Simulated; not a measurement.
# Bands by layer and vacuum level of bilayer ZrBrN, part 3 of 5

How far below the vacuum do the levels of bilayer ZrBrN lie, and where along the normal do they sit?

DFT, LDA, plane-wave PAW, default files, scalar-relativistic.

So far, gap on the k-mesh (eV): step 2 (the crystal that the slab is cut from) 1.52.

## 4. Bands by layer (continued)

A(k,E), total over k along the path and E. Zero: valence-band maximum.

Ten even steps from '_' (0.1 eV⁻¹) to '@' (10.0 eV⁻¹), each cell a mean:
```
::::------======--::::--==::________________..::------==++==--::........::
======--------====++++==--------::::..::--====--::::::::::--====::....====
--====++++======--::::----::::--==**##**==::..........____....::==++%%++--
%%##**++==========--::::--==++++==------======================++**@@####%%
....::::--::......::------==**++++==========++++++++++**##****++==::......
____________..::..______::::..__................................__________
________________..::::::..________________________________________________
__________________________________________________________________________
__________________________________________________________________________
__________________..::::..________________________________________________
............::::------------::....____________________________..----......
%%##******++++============++****++++++++--::::::............====--==##%%%%
----====++++************++====++======++##**++++############++==++==------
--------++++####******++++++++==----------**##++====++****++==----::::::--
******++==++==--------==++++====++==----====++########%%%%%%%%##**++++****
%%%%%%%%%%++--::::::::::::--==****%%####****####%%%%**==----==++**##%%@@%%
--==++**####**********************%%@@@@@@##++==------==========++++==----
----::....::::--::::::::::::::::----------==++====--::....::::======------
________________....::::::::::....____________..::--========--::..________
__________________________________________________________________________
__________________________________________________________________________
__________________________________________________________________________
```
Columns: k along the path (Å⁻¹) from 0 to 3.33; rows upwards: E (eV) from -6.83 to 5.47.

A(k,E), top over k along the path and E. Zero: valence-band maximum.

Ten even steps from '_' (0.02 eV⁻¹) to '@' (1.88 eV⁻¹), each cell a mean:
```
::::------++****==----==++--..______________..::------------::..........::
======--------==++****++====----::::..::--====--::::::::::--====::....--==
----==++++======--------==::::--==**##**==::........________..::==**##==--
####**++==========--::::--++++++==------==============------====**%%######
....::::::::......----------++++++==================++++**++++++==........
____________..::..______..::____........................____..____________
________________..::::::..________________________________________________
__________________________________________________________________________
__________________________________________________________________________
__________________......__________________________________________________
................::::::::::::..........________________________............
######****++==----========++************--::................----::==**####
::::--====++**%%@@%%####**++==========++%%##++**######******++++++++--::::
::::::--==++##%%######**##%%%%**========++##@@**====++******++==--::::::::
##**++----**++--::::------====++**++==========%%%%##%%@@@@@@%%######**####
**####@@@@==::..........::::--==++******++++**%%@@@@##++====++++****####**
==++**++++**++====================++######**==::::..::------==============
::::....__..::::::............::::::::::::::::::::............::------::::
________________................________________....::::::::::..__________
__________________________________________________________________________
__________________________________________________________________________
__________________________________________________________________________
```
Columns: k along the path (Å⁻¹) from 0 to 3.33; rows upwards: E (eV) from -6.83 to 5.47.

A(k,E), middle over k along the path and E. Zero: valence-band maximum.

Values in eV⁻¹, 12 rows by 16 columns, each cell a mean:
```
0.49 0.50 0.48 0.60 0.47 0.43 0.22 0.12 0.14 0.30 0.34 0.45 0.63 0.50 0.27 0.40
0.48 0.48 0.54 0.50 0.35 0.41 0.40 0.55 0.57 0.39 0.28 0.22 0.18 0.31 0.63 0.57
0.21 0.24 0.19 0.31 0.56 0.54 0.61 0.53 0.49 0.52 0.56 0.60 0.61 0.54 0.31 0.19
0.04 0.05 0.05 0.07 0.09 0.09 0.08 0.09 0.09 0.08 0.08 0.08 0.07 0.07 0.05 0.04
0.06 0.06 0.06 0.08 0.09 0.08 0.08 0.07 0.07 0.06 0.05 0.05 0.05 0.05 0.05 0.05
0.21 0.27 0.35 0.43 0.59 0.49 0.35 0.28 0.23 0.15 0.11 0.09 0.09 0.11 0.16 0.19
1.55 1.62 1.47 1.67 1.93 2.06 2.10 2.15 2.10 1.29 1.07 0.90 0.77 0.92 1.36 1.52
1.15 0.96 1.52 2.03 1.72 1.41 0.93 0.79 0.90 1.84 1.38 1.47 1.72 1.65 1.33 1.20
0.76 1.10 1.12 0.50 0.47 0.69 1.15 1.07 0.95 0.96 1.90 1.87 1.59 1.33 0.96 0.74
1.31 1.10 0.64 0.48 0.39 0.42 0.54 0.79 0.91 0.84 0.64 0.70 0.79 0.98 1.18 1.30
0.14 0.10 0.08 0.10 0.12 0.13 0.12 0.09 0.09 0.09 0.10 0.19 0.26 0.19 0.15 0.15
0.04 0.03 0.03 0.03 0.03 0.03 0.03 0.03 0.03 0.03 0.03 0.04 0.04 0.04 0.04 0.04
```
Columns: k along the path (Å⁻¹) from 0 to 3.33; rows upwards: E (eV) from -6.83 to 5.47.

Peaks of A(k,E) at the labelled points: for each region the eleven nearest the zero at most, each over 6 % of that point's highest, and the highest may be left out; weight and spread sum the levels within three half widths or 0.3 eV, so near peaks share levels. Peaks of the spectral function, the first 40 of 82 rows:

| point | weight on | E (eV) | A (1/eV) | weight near the peak | rms spread of levels (eV) |
| --- | --- | --- | --- | --- | --- |
| X | total | -4.27 | 4.701 | 4 | 0.155 |
| X | total | -4.03 | 4.951 | 4 | 0.155 |
| X | total | -3.09 | 12.14 | 10 | 0.21 |
| X | total | -2.63 | 6.702 | 10 | 0.294 |
| X | total | -1.11 | 12.3 | 8 | 0.052 |
| X | total | 3.67 | 9.939 | 8 | 0.122 |
| X | total | 4.63 | 7.019 | 4 | 0.014 |
| X | top | -3.99 | 1.401 | 0.83 | 0.064 |
| X | top | -3.07 | 1.739 | 1.854 | 0.249 |
| X | top | -2.63 | 1.608 | 1.624 | 0.236 |
| X | top | -1.03 | 2.074 | 1.352 | 0.051 |
| X | top | 3.69 | 1.834 | 1.484 | 0.124 |
| X | top | 4.63 | 1.15 | 0.646 | 0.01 |
| X | middle | -4.31 | 2.688 | 1.681 | 0.05 |
| X | middle | -3.17 | 0.981 | 0.685 | 0.227 |
| X | middle | -2.37 | 2.214 | 1.363 | 0.073 |
| X | middle | -1.15 | 3.171 | 1.95 | 0.011 |
| X | middle | 3.57 | 0.767 | 0.6 | 0.121 |
| X | middle | 4.63 | 0.839 | 0.483 | 0.009 |
| Γ | total | -4.71 | 3.364 | 2 | 0.067 |
| Γ | total | -3.71 | 8.74 | 6 | 0.089 |
| Γ | total | -2.13 | 7.104 | 9 | 0.363 |
| Γ | total | -1.55 | 6.976 | 8 | 0.362 |
| Γ | total | -0.55 | 3.954 | 5 | 0.37 |
| Γ | total | -0.05 | 4.02 | 4 | 0.26 |
| Γ | total | 1.75 | 3.498 | 2 | 0 |
| Γ | total | 3.21 | 6.568 | 4 | 0.031 |
| Γ | total | 4.49 | 7.242 | 6 | 0.21 |
| Γ | top | -4.71 | 0.566 | 0.346 | 0.067 |
| Γ | top | -3.69 | 1.016 | 0.719 | 0.106 |
| Γ | top | -2.09 | 1.592 | 2.049 | 0.336 |
| Γ | top | -1.57 | 1.875 | 2.172 | 0.365 |
| Γ | top | -0.63 | 0.748 | 0.71 | 0.304 |
| Γ | top | -0.09 | 0.407 | 0.515 | 0.253 |
| Γ | top | 1.75 | 0.593 | 0.336 | 0 |
| Γ | top | 3.21 | 1.293 | 0.779 | 0.024 |
| Γ | top | 4.49 | 1.474 | 1.412 | 0.242 |
| Γ | top | 4.99 | 0.969 | 1.766 | 0.409 |
| Γ | top | 5.49 | 0.691 | 0.743 | 0.252 |
| Γ | middle | -4.75 | 0.434 | 0.248 | 0.06 |

The DOS has structure finer than the step of the table below, so its rows give means over 2 eV, whole bins alone (the curve runs from -28.6 to 5.05 eV). Peaks (eV: height): total -26.6: 26.8, -26.1: 40.4, -14.1: 17.6, -3.7: 21.1; Br 4p -3.7: 5.25, -2.7: 8.13, -1.7: 10.0; N 2p -4.6: 3.72, -3.7: 8.68, -1.1: 5.49, 3.4: 1.74; Zr 4d -12.7: 1.74, -3.7: 6.21, 2.9: 9.91, 3.4: 10.7; N 2s -26.6: 0.897, -12.6: 5.38, -12.2: 6.15.

* holds the states left over by the projection beside any projected weight of its own. Table of DOS by E, zero at the valence-band maximum; means over each step; 7 of 9 lines; values in states/eV/cell:

| E (eV) | total | Br 4p | N 2p | Zr 4d | N 2s | Zr 5s | Zr 5p* |
| --- | --- | --- | --- | --- | --- | --- | --- |
| -26 | 12.0 | 0.0387 | 0.239 | 0.0499 | 0.139 | 0.0443 | 0 |
| -24 | 0 | 0 | 0 | 0 | 0 | 0 | 0 |
| -22 | 0 | 0 | 0 | 0 | 0 | 0 | 0 |
| -20 | 0 | 0 | 0 | 0 | 0 | 0 | 0 |
| -18 | 0 | 0 | 0 | 0 | 0 | 0 | 0 |
| -16 | 3.5e-4 | 0 | 0 | 0 | 6.4e-6 | 6.3e-5 | 9.0e-7 |
| -14 | 4.24 | 0.0176 | 0.00513 | 0.223 | 0.164 | 0.290 | 0.0292 |
| -12 | 3.76 | 0.00291 | 0.0131 | 0.654 | 2.57 | 0.239 | 0.191 |
| -10 | 0 | 0 | 0 | 0 | 0 | 0 | 0 |
| -8 | 0 | 0 | 0 | 0 | 0 | 0 | 0 |
| -6 | 0.0131 | 0.00181 | 0.00599 | 0.00382 | 8.8e-6 | 0.00128 | 1.8e-4 |
| -4 | 10.2 | 2.90 | 3.94 | 2.81 | 0.0421 | 0.299 | 0.191 |
| -2 | 11.8 | 7.13 | 2.84 | 1.36 | 0.0662 | 0.128 | 0.183 |
| 0 | 1.97 | 0.551 | 1.20 | 0.138 | 0.0102 | 0.0144 | 0.0509 |
| 2 | 1.62 | 0.0691 | 0.152 | 1.31 | 0.0155 | 0.0140 | 0.0555 |
| 4 | 9.97 | 0.591 | 1.05 | 7.54 | 0.0587 | 0.257 | 0.428 |

Simulated valence spectra by photon energy, shown to 13 eV, since a deeper line would dwarf them at some energies; the 100 % can be that line's tail at the edge; this run's widths, added to any smearing of the DOS itself: Gaussian 0.3 eV, Lorentzian 0.2 eV plus 0.08 an eV of depth. Intensity against binding energy, zero at the valence-band maximum; values in % of the maximum within 13 eV:

| binding energy (eV) | 21.2 eV | 60 eV | 1486.7 eV | 2984.3 eV | 8047.8 eV |
| --- | --- | --- | --- | --- | --- |
| -1.0 | 2.22 | 2.36 | 2.47 | 2.51 | 2.76 |
| -0.5 | 3.52 | 3.93 | 3.51 | 3.53 | 3.78 |
| 0.0 | 8.59 | 11.8 | 6.51 | 6.38 | 6.55 |
| 0.5 | 30.8 | 47.0 | 19.5 | 18.8 | 18.7 |
| 1.0 | 72.1 | 76.7 | 65.1 | 65.0 | 65.1 |
| 1.5 | 93.5 | 71.4 | 98.4 | 98.5 | 98.5 |
| 2.0 | 82.7 | 56.8 | 88.9 | 88.4 | 88.6 |
| 2.5 | 77.9 | 55.1 | 79.9 | 78.1 | 78.2 |
| 3.0 | 86.7 | 74.8 | 75.9 | 71.2 | 69.4 |
| 3.5 | 99.7 | 99.2 | 74.4 | 66.4 | 62.4 |
| 4.0 | 69.8 | 69.5 | 53.8 | 48.7 | 47.2 |
| 4.5 | 41.3 | 45.3 | 30.2 | 27.3 | 27.6 |
| 5.0 | 17.8 | 20.3 | 13.3 | 12.1 | 12.7 |
| 5.5 | 6.77 | 7.63 | 6.15 | 5.88 | 6.53 |
| 6.0 | 3.71 | 4.32 | 4.13 | 4.13 | 4.89 |
| 6.5 | 2.42 | 3.05 | 3.34 | 3.46 | 4.32 |
| 7.0 | 1.74 | 2.44 | 2.98 | 3.18 | 4.18 |
| 7.5 | 1.31 | 2.14 | 2.86 | 3.12 | 4.27 |
| 8.0 | 1.03 | 2.03 | 2.90 | 3.21 | 4.55 |
| 8.5 | 0.838 | 2.07 | 3.07 | 3.44 | 5.01 |
| 9.0 | 0.694 | 2.26 | 3.40 | 3.83 | 5.70 |
| 9.5 | 0.585 | 2.66 | 3.94 | 4.43 | 6.70 |
| 10.0 | 0.500 | 3.41 | 4.82 | 5.37 | 8.18 |
| 10.5 | 0.432 | 4.84 | 6.34 | 6.94 | 10.5 |
| 11.0 | 0.378 | 7.94 | 9.31 | 9.84 | 14.5 |
| 11.5 | - | 15.3 | 15.9 | 15.9 | 22.4 |
| 12.0 | - | 27.8 | 27.1 | 26.5 | 36.2 |
| 12.5 | - | 33.2 | 34.6 | 35.1 | 51.2 |

Maxima picked by a test of local sharpness, so broad peaks and shoulders can be missing; peaks within 0.45 eV of a curve's cut are left out. Valence peaks, by row:

```
photon energy (eV)  binding energy (eV)  height (% of the maximum within 13 eV)  main shell  its share (%)
              21.2                3.527                                     100       Zr 4d          36.71
              21.2                1.577                                   94.06       Br 4p          65.85
                60                26.23                                   37.55       Zr 4p          91.13
                60                12.43                                   33.33        N 2s          86.53
                60                3.527                                     100        N 2p          83.11
                60                1.127                                   79.69        N 2p          84.29
              1487                26.23                                   188.3       Zr 4p          99.22
              1487                14.13                                   61.88       Br 4s          87.34
              1487                2.627                                   81.19       Br 4p          78.94
              1487                1.627                                     100       Br 4p          88.66
              2984                26.23                                   219.8       Zr 4p          99.34
              2984                14.13                                   88.05       Br 4s          91.81
              2984                2.627                                   78.84       Br 4p           84.4
              2984                1.627                                     100       Br 4p          91.97
              8048                26.23                                   258.5       Zr 4p          99.22
              8048                14.13                                   180.6       Br 4s          95.41
              8048                2.627                                   78.87       Br 4p          84.99
              8048                1.627                                     100       Br 4p           92.6
```

The planar mean, electrostatic potential oscillates, so the rows of the table below give means over windows of 2.09 Å about each position, cut where the curve ends. Its maxima inside the range that stand out by 2 % of the span (Å: eV): 8.8: 1.29, 10.9: -10.5, 12.8: 1.20, 14.9: 4.43, 17.0: 1.20, 18.9: -10.5, 21.0: 1.29. Its minima: 7.9: -5.92, 10.3: -11.7, 11.5: -11.6, 13.7: -6.03, 16.1: -6.03, 18.3: -11.6, 19.5: -11.7, 21.9: -5.92.

From the valence-band maximum. Planar mean, electrostatic potential against z; means over each step:

```
z (Å)  planar mean, electrostatic potential (eV)
 1.04                                       6.48
 3.13                                       6.48
 5.22                                       6.45
 7.31                                      0.311
 9.40                                      -4.93
11.49                                      -8.98
13.58                                      -1.88
15.67                                     -0.976
17.77                                      -6.08
19.85                                      -7.63
21.95                                      -1.25
24.03                                       6.31
26.12                                       6.48
28.21                                       6.48
```

The intensity has structure finer than the step of the table below, so its rows give means over 1 eV, whole bins alone (the curve runs from -28.6 to 1.45 eV). Peaks (eV: height): Br K-beta valence -2.1: 100.0; Br K-beta valence, E along x -2.7: 93.2; Br K-beta valence, E along y -1.8: 119; Br K-beta valence, E along z -2.4: 96.6; Br L3-N1 -14.2: 100.0.

Shapes are the site's partial DOS without matrix elements, which overweights lines from ligand s bands. The intensity by emission energy less the core level's binding energy, zero at the valence-band maximum; means over each step; 7 of 10 lines; values in % of the unpolarised maximum:

| emission energy less the core level's binding energy (eV) | Br K-beta valence | Br K-beta valence, E along x | Br K-beta valence, E along y | Br K-beta valence, E along z | Br L3-N1 | Zr L-beta2 | N K |
| --- | --- | --- | --- | --- | --- | --- | --- |
| -28 | 0.574 | 0.626 | 0.404 | 0.691 | 0.807 | 0.874 | 0.841 |
| -27 | 0.678 | 0.754 | 0.443 | 0.837 | 1.01 | 1.18 | 1.86 |
| -26 | 0.734 | 0.822 | 0.480 | 0.901 | 1.17 | 1.28 | 2.35 |
| -25 | 0.720 | 0.793 | 0.514 | 0.852 | 1.26 | 1.10 | 1.28 |
| -24 | 0.694 | 0.745 | 0.552 | 0.786 | 1.42 | 0.941 | 0.587 |
| -23 | 0.697 | 0.731 | 0.599 | 0.761 | 1.69 | 0.900 | 0.329 |
| -22 | 0.729 | 0.753 | 0.657 | 0.777 | 2.10 | 0.947 | 0.220 |
| -21 | 0.784 | 0.803 | 0.726 | 0.823 | 2.73 | 1.06 | 0.168 |
| -20 | 0.861 | 0.878 | 0.809 | 0.896 | 3.70 | 1.26 | 0.141 |
| -19 | 0.960 | 0.978 | 0.908 | 0.995 | 5.31 | 1.56 | 0.129 |
| -18 | 1.09 | 1.11 | 1.03 | 1.12 | 8.23 | 2.05 | 0.126 |
| -17 | 1.25 | 1.28 | 1.18 | 1.29 | 14.3 | 2.91 | 0.131 |
| -16 | 1.46 | 1.51 | 1.37 | 1.52 | 29.3 | 4.60 | 0.148 |
| -15 | 1.74 | 1.80 | 1.61 | 1.82 | 66.8 | 8.03 | 0.196 |
| -14 | 2.06 | 2.13 | 1.88 | 2.16 | 93.7 | 13.1 | 0.271 |
| -13 | 2.40 | 2.46 | 2.20 | 2.53 | 54.3 | 18.2 | 0.371 |
| -12 | 2.85 | 2.93 | 2.63 | 2.99 | 24.9 | 17.5 | 0.418 |
| -11 | 3.50 | 3.61 | 3.22 | 3.66 | 12.7 | 11.0 | 0.339 |
| -10 | 4.46 | 4.64 | 4.06 | 4.67 | 7.48 | 7.30 | 0.394 |
| -9 | 5.92 | 6.22 | 5.31 | 6.24 | 4.93 | 6.53 | 0.532 |
| -8 | 8.29 | 8.82 | 7.24 | 8.82 | 3.53 | 7.63 | 0.796 |
| -7 | 12.5 | 13.4 | 10.5 | 13.4 | 2.73 | 11.2 | 1.38 |
| -6 | 20.5 | 22.6 | 16.5 | 22.5 | 2.36 | 20.7 | 3.29 |
| -5 | 36.7 | 41.3 | 28.2 | 40.7 | 2.67 | 46.6 | 21.4 |
| -4 | 62.5 | 70.2 | 49.6 | 67.7 | 3.60 | 86.8 | 70.3 |
| -3 | 87.7 | 90.6 | 82.4 | 90.1 | 4.09 | 91.7 | 69.5 |
| -2 | 98.5 | 87.4 | 114 | 93.8 | 3.25 | 63.6 | 48.7 |
| -1 | 79.0 | 66.1 | 100 | 70.6 | 1.95 | 38.5 | 69.6 |
| 0 | 44.3 | 38.0 | 56.0 | 39.0 | 1.10 | 18.6 | 16.7 |

Sums over each group's atoms; left-over states aren't shared out by site. Site centres, by row:

| group | element | shell | occupied states | centre of occupied part (eV) | centre up to the window's top (eV) |
| --- | --- | --- | --- | --- | --- |
| layer 1 | Br | 4s | 1.863 | -13.77 | -13.51 |
| layer 1 | Br | 4p | 5.326 | -2.385 | -2.019 |
| layer 2 | Zr | 5s | 0.507 | -9.632 | -6.393 |
| layer 2 | Zr | 4p | 5.737 | -26.23 | -26.23 |
| layer 2 | Zr | 4d | 2.617 | -4.992 | 0.5266 |
| layer 3 | N | 2s | 1.494 | -12.71 | -12.25 |
| layer 3 | N | 2p | 4.126 | -3.329 | -2.386 |
| middle | Br | 4s | 3.727 | -13.81 | -13.56 |
| middle | Br | 4p | 10.63 | -2.525 | -2.158 |
| other layers | N | 2s | 4.484 | -12.71 | -12.28 |
| other layers | N | 2p | 12.38 | -3.329 | -2.39 |
| other layers | Zr | 5s | 1.526 | -9.644 | -6.569 |
| other layers | Zr | 4p | 17.21 | -26.22 | -26.22 |
| other layers | Zr | 4d | 7.864 | -4.997 | 0.52 |
| other layers | Br | 4s | 1.863 | -13.77 | -13.51 |
| other layers | Br | 4p | 5.326 | -2.385 | -2.019 |

Shapes are the site's partial DOS without matrix elements, which overweights lines from ligand s bands. Emission peaks, by row:

```csv
line,energy (eV),height (%)
Br K-beta valence,-2.027,100
"Br K-beta valence, E along x",-2.677,93.18
"Br K-beta valence, E along y",-1.727,119.6
"Br K-beta valence, E along z",-2.327,96.59
Br L3-N1,-14.13,100
Zr L-beta2,-12.53,19.65
Zr L-beta2,-3.427,100
N K,-3.577,100
N K,-1.077,81.15
"N K, E along x",-3.677,105.8
"N K, E along x",-1.077,90.4
"N K, E along y",-3.477,119.9
"N K, E along y",-0.4766,66.96
"N K, E along z",-3.527,79.75
"N K, E along z",-1.077,108.4
```

Cost of the run (SCF, states at listed k-points, fields at the nuclei and DOS, LDA, ZrBrN, 12 atoms, k-mesh 8×6×1, cutoff 420 eV): 18 s of wall time on 4 threads of Intel Xeon Platinum 8488C (Sapphire Rapids), shared host.

(Part 3 of 5 ends here.)

[Logs are printed without paths, hosts, clocks, repeated set-up lines and the standing remarks that a program may print on its own settings, such as how far it seeks lower states.]

[Hosts, paths, dates, database ids (printed as entryN), source tags and the programs' standing remarks are cut or masked in the printed files.]

[Maps of the electrostatic potential energy from the program leave out the sawtooth potential of an applied field or a dipole correction, so their vacuum need not be flat; work functions include it.]
